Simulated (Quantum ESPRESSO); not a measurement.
## CaF2 (Fm-3m): thermal conductivity from displaced supercells

Wanted: κ(T) of CaF2 with its sensitivity to mesh, solver and scattering.

Measurements to reproduce:
- thermal conductivity 9.76 W/m/K near room temperature (given in “Predicting the lattice thermal conductivity of solids by solving the Boltzmann transport equation: AFLOW - AAPL an automated, accurate and efficient framework”, 2017, arXiv:1611.05481)

Method: DFT LDA, scalar-relativistic, plane waves, GBRV ultrasoft pseudopotentials, in Quantum ESPRESSO 7.5.

**1. The starting structure**

The structure is cubic, space group Fm-3m (No. 225). The conventional cell has a = 5.462 Å, b = 5.462 Å, c = 5.462 Å, α = 90.00°, β = 90.00°, γ = 90.00°. Nearest to Ca lie 8 F at 2.37 Å. Nearest to F lie 4 Ca at 2.37 Å. Farther neighbours and most contacts between anions are not listed.

**2. A first coarse run**

Before spending time, one coarse run tells the gap and the pressure of the starting cell.

probe.in

```
&CONTROL
  calculation = 'scf'
  prefix      = 'x'
  outdir      = './tmp'
  pseudo_dir  = './pseudo'
  tprnfor     = .true.
  tstress     = .true.
  verbosity   = 'high'
/
&SYSTEM
  ibrav       = 0
  nat         = 3
  ntyp        = 2
  ecutwfc     = 45.0
  ecutrho     = 270.0
  occupations = 'smearing'
  smearing    = 'gaussian'
  degauss     = 0.01
/
&ELECTRONS
  conv_thr         = 1.0d-07
  mixing_beta      = 0.7
  electron_maxstep = 100
/
ATOMIC_SPECIES
 Ca     40.0780  Ca.upf
 F      18.9984  F.upf
CELL_PARAMETERS angstrom
     0.000000000    2.731000000    2.731000000
     2.731000000    0.000000000    2.731000000
     2.731000000    2.731000000    0.000000000
ATOMIC_POSITIONS crystal
 Ca     0.000000000   0.000000000   0.000000000
 F      0.250000000   0.250000000   0.250000000
 F      0.750000000   0.750000000   0.750000000
K_POINTS automatic
 6 6 6 0 0 0
```

Started as:

```
> OMP_NUM_THREADS=1 mpirun -n 8 pw.x -nk 8 -in probe.in > probe.out
```

The log of the run:

```text
Program PWSCF v.7.5

     This program is part of the open-source Quantum ESPRESSO suite
     for quantum simulation of materials; please cite
         "P. Giannozzi et al., J. Phys.:Condens. Matter 21 395502 (2009);
         "P. Giannozzi et al., J. Phys.:Condens. Matter 29 465901 (2017);
         "P. Giannozzi et al., J. Chem. Phys. 152 154105 (2020);
     in publications or presentations arising from this work. More details at

     Message from routine setup:
     using ibrav=0 with symmetry is DISCOURAGED, use correct ibrav instead

     G-vector sticks info
     --------------------
     sticks:   dense  smooth     PW     G-vecs:    dense   smooth      PW
     Sum        1003     661    199                20539    11191    1917

     Using Slab Decomposition

     bravais-lattice index     =            0
     lattice parameter (alat)  =       7.2985  a.u.
     unit-cell volume          =     274.9107 (a.u.)^3
     number of atoms/cell      =            3
     number of atomic types    =            2
     number of electrons       =        24.00
     number of Kohn-Sham states=           16
     kinetic-energy cutoff     =      45.0000  Ry
     charge density cutoff     =     270.0000  Ry
     scf convergence threshold =      1.0E-07
     mixing beta               =       0.7000
     number of iterations used =            8  plain     mixing
     Exchange-correlation=  SLA  PZ   NOGX NOGC
                           (   1   1   0   0   0   0   0)

     celldm(1)=   7.298533  celldm(2)=   0.000000  celldm(3)=   0.000000
     celldm(4)=   0.000000  celldm(5)=   0.000000  celldm(6)=   0.000000

     crystal axes: (cart. coord. in units of alat)
               a(1) = (   0.000000   0.707107   0.707107 )
               a(2) = (   0.707107   0.000000   0.707107 )
               a(3) = (   0.707107   0.707107   0.000000 )

     reciprocal axes: (cart. coord. in units 2 pi/alat)
               b(1) = ( -0.707107  0.707107  0.707107 )
               b(2) = (  0.707107 -0.707107  0.707107 )
               b(3) = (  0.707107  0.707107 -0.707107 )

     PseudoPot. # 1 for Ca read from file:
     ./pseudo/Ca.upf
     Pseudo is Ultrasoft + core correction, Zval = 10.0
     Using radial grid of  845 points,  6 beta functions with:
                l(1) =   0
                l(2) =   0
                l(3) =   1
                l(4) =   1
                l(5) =   2
                l(6) =   2
     Q(r) pseudized with  8 coefficients,  rinner =    1.500   1.500   1.500
                                                       1.500   1.500

     PseudoPot. # 2 for F  read from file:
     ./pseudo/F.upf
     Pseudo is Ultrasoft, Zval =  7.0
     Using radial grid of  799 points,  4 beta functions with:
                l(1) =   0
                l(2) =   0
                l(3) =   1
                l(4) =   1
     Q(r) pseudized with  8 coefficients,  rinner =    0.950   0.950   0.950

     atomic species   valence    mass     pseudopotential
     Ca               10.00    40.07800     Ca( 1.00)
     F                 7.00    18.99840     F ( 1.00)

     48 Sym. Ops., with inversion, found

                                    s                        frac. trans.

      isym =  1     identity

 cryst.   s( 1) = (     1          0          0      )
                  (     0          1          0      )
                  (     0          0          1      )

 cart.    s( 1) = (  1.0000000 -0.0000000  0.0000000 )
                  ( -0.0000000  1.0000000  0.0000000 )
                  ( -0.0000000  0.0000000  1.0000000 )

      isym =  2     180 deg rotation - cart. axis [0,0,1]

 cryst.   s( 2) = (     0          1         -1      )
                  (     1          0         -1      )
                  (     0          0         -1      )

 cart.    s( 2) = ( -1.0000000  0.0000000  0.0000000 )
                  (  0.0000000 -1.0000000  0.0000000 )
                  (  0.0000000 -0.0000000  1.0000000 )

      isym =  3     180 deg rotation - cart. axis [0,1,0]

 cryst.   s( 3) = (     0         -1          1      )
                  (     0         -1          0      )
                  (     1         -1          0      )

 cart.    s( 3) = ( -1.0000000 -0.0000000 -0.0000000 )
                  (  0.0000000  1.0000000 -0.0000000 )
                  (  0.0000000  0.0000000 -1.0000000 )

      isym =  4     180 deg rotation - cart. axis [1,0,0]

 cryst.   s( 4) = (    -1          0          0      )
                  (    -1          0          1      )
                  (    -1          1          0      )

 cart.    s( 4) = (  1.0000000  0.0000000 -0.0000000 )
                  ( -0.0000000 -1.0000000 -0.0000000 )
                  ( -0.0000000 -0.0000000 -1.0000000 )

      isym =  5     180 deg rotation - cart. axis [1,1,0]

 cryst.   s( 5) = (    -1          0          1      )
[...]
cart.    s( 5) = ( -0.0000000  1.0000000 -0.0000000 )
[...]
isym =  6     180 deg rotation - cart. axis [1,-1,0]

 cryst.   s( 6) = (     0         -1          0      )
[...]
cart.    s( 6) = (  0.0000000 -1.0000000 -0.0000000 )
[...]
isym =  7      90 deg rotation - cart. axis [0,0,-1]

 cryst.   s( 7) = (     0          1          0      )
[...]
cart.    s( 7) = (  0.0000000  1.0000000  0.0000000 )
[...]
isym =  8      90 deg rotation - cart. axis [0,0,1]

 cryst.   s( 8) = (     1          0         -1      )
[...]
cart.    s( 8) = ( -0.0000000 -1.0000000  0.0000000 )
[...]
isym =  9     180 deg rotation - cart. axis [1,0,1]

 cryst.   s( 9) = (    -1          1          0      )
[...]
cart.    s( 9) = (  0.0000000  0.0000000  1.0000000 )
[...]
isym = 10     180 deg rotation - cart. axis [-1,0,1]

 cryst.   s(10) = (     0          0         -1      )
[...]
cart.    s(10) = ( -0.0000000  0.0000000 -1.0000000 )
[...]
isym = 11      90 deg rotation - cart. axis [0,1,0]

 cryst.   s(11) = (     0          0          1      )
[...]
cart.    s(11) = ( -0.0000000 -0.0000000  1.0000000 )
[...]
isym = 12      90 deg rotation - cart. axis [0,-1,0]

 cryst.   s(12) = (     1         -1          0      )
[...]
cart.    s(12) = (  0.0000000 -0.0000000 -1.0000000 )
[...]
isym = 13     180 deg rotation - cart. axis [0,1,1]

[...]
occupation numbers
     1.0000   1.0000   1.0000   1.0000   1.0000   1.0000   1.0000   1.0000
     1.0000   1.0000   1.0000   1.0000   0.0000   0.0000   0.0000   0.0000

          k =-0.3536-0.3536 0.3536 (  1404 PWs)   bands (ev):

   -32.5379 -16.7710 -16.2482 -13.8036 -13.8036 -13.2111   1.3788   1.3788
     1.6058   1.6586   2.0827   2.0827  12.2033  12.2033  12.5921  13.2399

     occupation numbers
     1.0000   1.0000   1.0000   1.0000   1.0000   1.0000   1.0000   1.0000
     1.0000   1.0000   1.0000   1.0000   0.0000   0.0000   0.0000   0.0000

          k = 0.2357 0.0000-0.0000 (  1391 PWs)   bands (ev):

[...]
occupation numbers
[...]
k = 0.3536 0.1179-0.1179 (  1400 PWs)   bands (ev):

[...]
occupation numbers
[...]
k =-0.2357-0.4714 0.4714 (  1411 PWs)   bands (ev):

[...]
occupation numbers
[...]
k =-0.1179-0.3536 0.3536 (  1407 PWs)   bands (ev):

[...]
occupation numbers
[...]
k = 0.0000-0.2357 0.2357 (  1380 PWs)   bands (ev):

[...]
occupation numbers
[...]
k = 0.4714 0.0000-0.0000 (  1379 PWs)   bands (ev):

[...]
occupation numbers
[...]
k =-0.1179-0.5893 0.5893 (  1402 PWs)   bands (ev):

[...]
occupation numbers
[...]
k =-0.0000-0.4714 0.4714 (  1420 PWs)   bands (ev):

[...]
occupation numbers
[...]
k =-0.7071 0.0000 0.0000 (  1388 PWs)   bands (ev):

[...]
occupation numbers
[...]
k =-0.2357-0.4714 0.7071 (  1392 PWs)   bands (ev):

[...]
occupation numbers
[...]
k =-0.1179-0.3536 0.5893 (  1404 PWs)   bands (ev):

   -32.5288 -16.6571 -16.5334 -13.8502 -13.4805 -13.3460   0.7819   0.8164
     1.7416   1.9115   2.5903   2.6432  11.2653  12.4848  12.7518  12.9770

     occupation numbers
     1.0000   1.0000   1.0000   1.0000   1.0000   1.0000   1.0000   1.0000
     1.0000   1.0000   1.0000   1.0000   0.0000   0.0000   0.0000   0.0000

          k =-0.7071 0.2357 0.0000 (  1404 PWs)   bands (ev):

   -32.5258 -16.8124 -16.3910 -13.8737 -13.6044 -13.1952   0.3980   0.9658
     1.5530   2.2058   2.6217   2.8726  11.0503  12.5456  12.7010  13.1314

     occupation numbers
     1.0000   1.0000   1.0000   1.0000   1.0000   1.0000   1.0000   1.0000
     1.0000   1.0000   1.0000   1.0000   0.0000   0.0000   0.0000   0.0000

     the Fermi energy is     6.2297 ev

!    total energy              =    -172.58970944 Ry
     estimated scf accuracy    <       0.00000009 Ry
     smearing contrib. (-TS)   =      -0.00000000 Ry
     internal energy E=F+TS    =    -172.58970944 Ry

     The total energy is F=E-TS. E is the sum of the following terms:
     one-electron contribution =     -68.35901118 Ry
     hartree contribution      =      46.03781992 Ry
     xc contribution           =     -30.21654082 Ry
     ewald contribution        =    -120.05197736 Ry

     convergence has been achieved in   7 iterations

     Forces acting on atoms (cartesian axes, Ry/au):

     atom    1 type  1   force =     0.00000000    0.00000000    0.00000000
     atom    2 type  2   force =     0.00000000   -0.00000000    0.00000000
     atom    3 type  2   force =    -0.00000000    0.00000000    0.00000000
     The non-local contrib.  to forces
     atom    1 type  1   force =     0.00000000    0.00000000   -0.00000000
     atom    2 type  2   force =    -0.00000000   -0.00000000    0.00000000
     atom    3 type  2   force =     0.00000000    0.00000000    0.00000000
     The ionic contribution  to forces
     atom    1 type  1   force =     0.00000000    0.00000000    0.00000000
     atom    2 type  2   force =     0.00000000    0.00000000    0.00000000
     atom    3 type  2   force =    -0.00000000    0.00000000    0.00000000
     The local contribution  to forces
     atom    1 type  1   force =     0.00000000   -0.00000000   -0.00000000
     atom    2 type  2   force =    -0.00000000   -0.00000000   -0.00000000
     atom    3 type  2   force =    -0.00000000   -0.00000000   -0.00000000
     The core correction contribution to forces
     atom    1 type  1   force =    -0.00000000    0.00000000   -0.00000000
     atom    2 type  2   force =     0.00000000    0.00000000    0.00000000
     atom    3 type  2   force =     0.00000000    0.00000000    0.00000000
     The Hubbard contrib.    to forces
     atom    1 type  1   force =     0.00000000    0.00000000    0.00000000
     atom    2 type  2   force =     0.00000000    0.00000000    0.00000000
     atom    3 type  2   force =     0.00000000    0.00000000    0.00000000
     The SCF correction term to forces
     atom    1 type  1   force =     0.00000000   -0.00000000   -0.00000000
     atom    2 type  2   force =    -0.00000000    0.00000000    0.00000000
     atom    3 type  2   force =     0.00000000   -0.00000000   -0.00000000

     Total force =     0.000000     Total SCF correction =     0.000000

     Computing stress (Cartesian axis) and pressure

          total   stress  (Ry/bohr**3)                   (kbar)     P=      -63.92
  -0.00043455   0.00000000  -0.00000000          -63.92        0.00       -0.00
   0.00000000  -0.00043455   0.00000000            0.00      -63.92        0.00
  -0.00000000   0.00000000  -0.00043455           -0.00        0.00      -63.92

     kinetic stress (kbar)  19974.98     -0.00     -0.00
                               -0.00  19974.98      0.00
                                0.00      0.00  19974.98

     local   stress (kbar)  -5103.14     -0.00      0.00
                               -0.00  -5103.14     -0.00
                                0.00     -0.00  -5103.14

     nonloc. stress (kbar)   3252.45      0.00     -0.00
                               -0.00   3252.45      0.00
                               -0.00     -0.00   3252.45

     hartree stress (kbar)   8211.63     -0.00     -0.00
                               -0.00   8211.63     -0.00
                               -0.00     -0.00   8211.63

     exc-cor stress (kbar)  -4071.20      0.00      0.00
                                0.00  -4071.20      0.00
                                0.00      0.00  -4071.20

     corecor stress (kbar)   -915.32     -0.00     -0.00
                               -0.00   -915.32     -0.00
                               -0.00     -0.00   -915.32

     ewald   stress (kbar) -21413.32      0.00     -0.00
                                0.00 -21413.32      0.00
                               -0.00      0.00 -21413.32

     hubbard stress (kbar)      0.00      0.00      0.00
                                0.00      0.00      0.00
                                0.00      0.00      0.00

     DFT-D   stress (kbar)      0.00      0.00      0.00
[...]
XDM     stress (kbar)      0.00      0.00      0.00
[...]
dft-nl  stress (kbar)      0.00      0.00      0.00
                                0.00      0.00      0.00
                                0.00      0.00      0.00

     TS-vdW  stress (kbar)      0.00      0.00      0.00
                                0.00      0.00      0.00
                                0.00      0.00      0.00

     MDB     stress (kbar)      0.00      0.00      0.00
                                0.00      0.00      0.00
                                0.00      0.00      0.00

     3D-RISM stress (kbar)      0.00      0.00      0.00
                                0.00      0.00      0.00
                                0.00      0.00      0.00

     Writing all to output data dir ./tmp/x.save/ :
     XML data file, charge density, pseudopotentials, collected wavefunctions

   JOB DONE.
```

Run time: 1.4 s. Hardware: 8 MPI ranks of Arm Neoverse V2, shared host.

Numbers from this step:

```yaml
volume_per_atom: 13.58 Å³
pressure: -6.392 GPa
gap_on_the_k_mesh: 6.903 eV
```

The start is under -6.4 GPa at this level and looks like an insulator or semiconductor on this mesh.

(Continued in part 2 of 6.)

[Logs are printed without paths, hosts, clocks, repeated set-up lines and the standing remarks that a program may print on its own settings, such as how far it seeks lower states.]

[Hosts, paths, dates, database ids (printed as entryN), source tags and the programs' standing remarks are cut or masked in the printed files.]

[A step with changed settings may run another functional than the one named; its input shows which.]

[Of the runs on displaced cells, only some may be shown.]
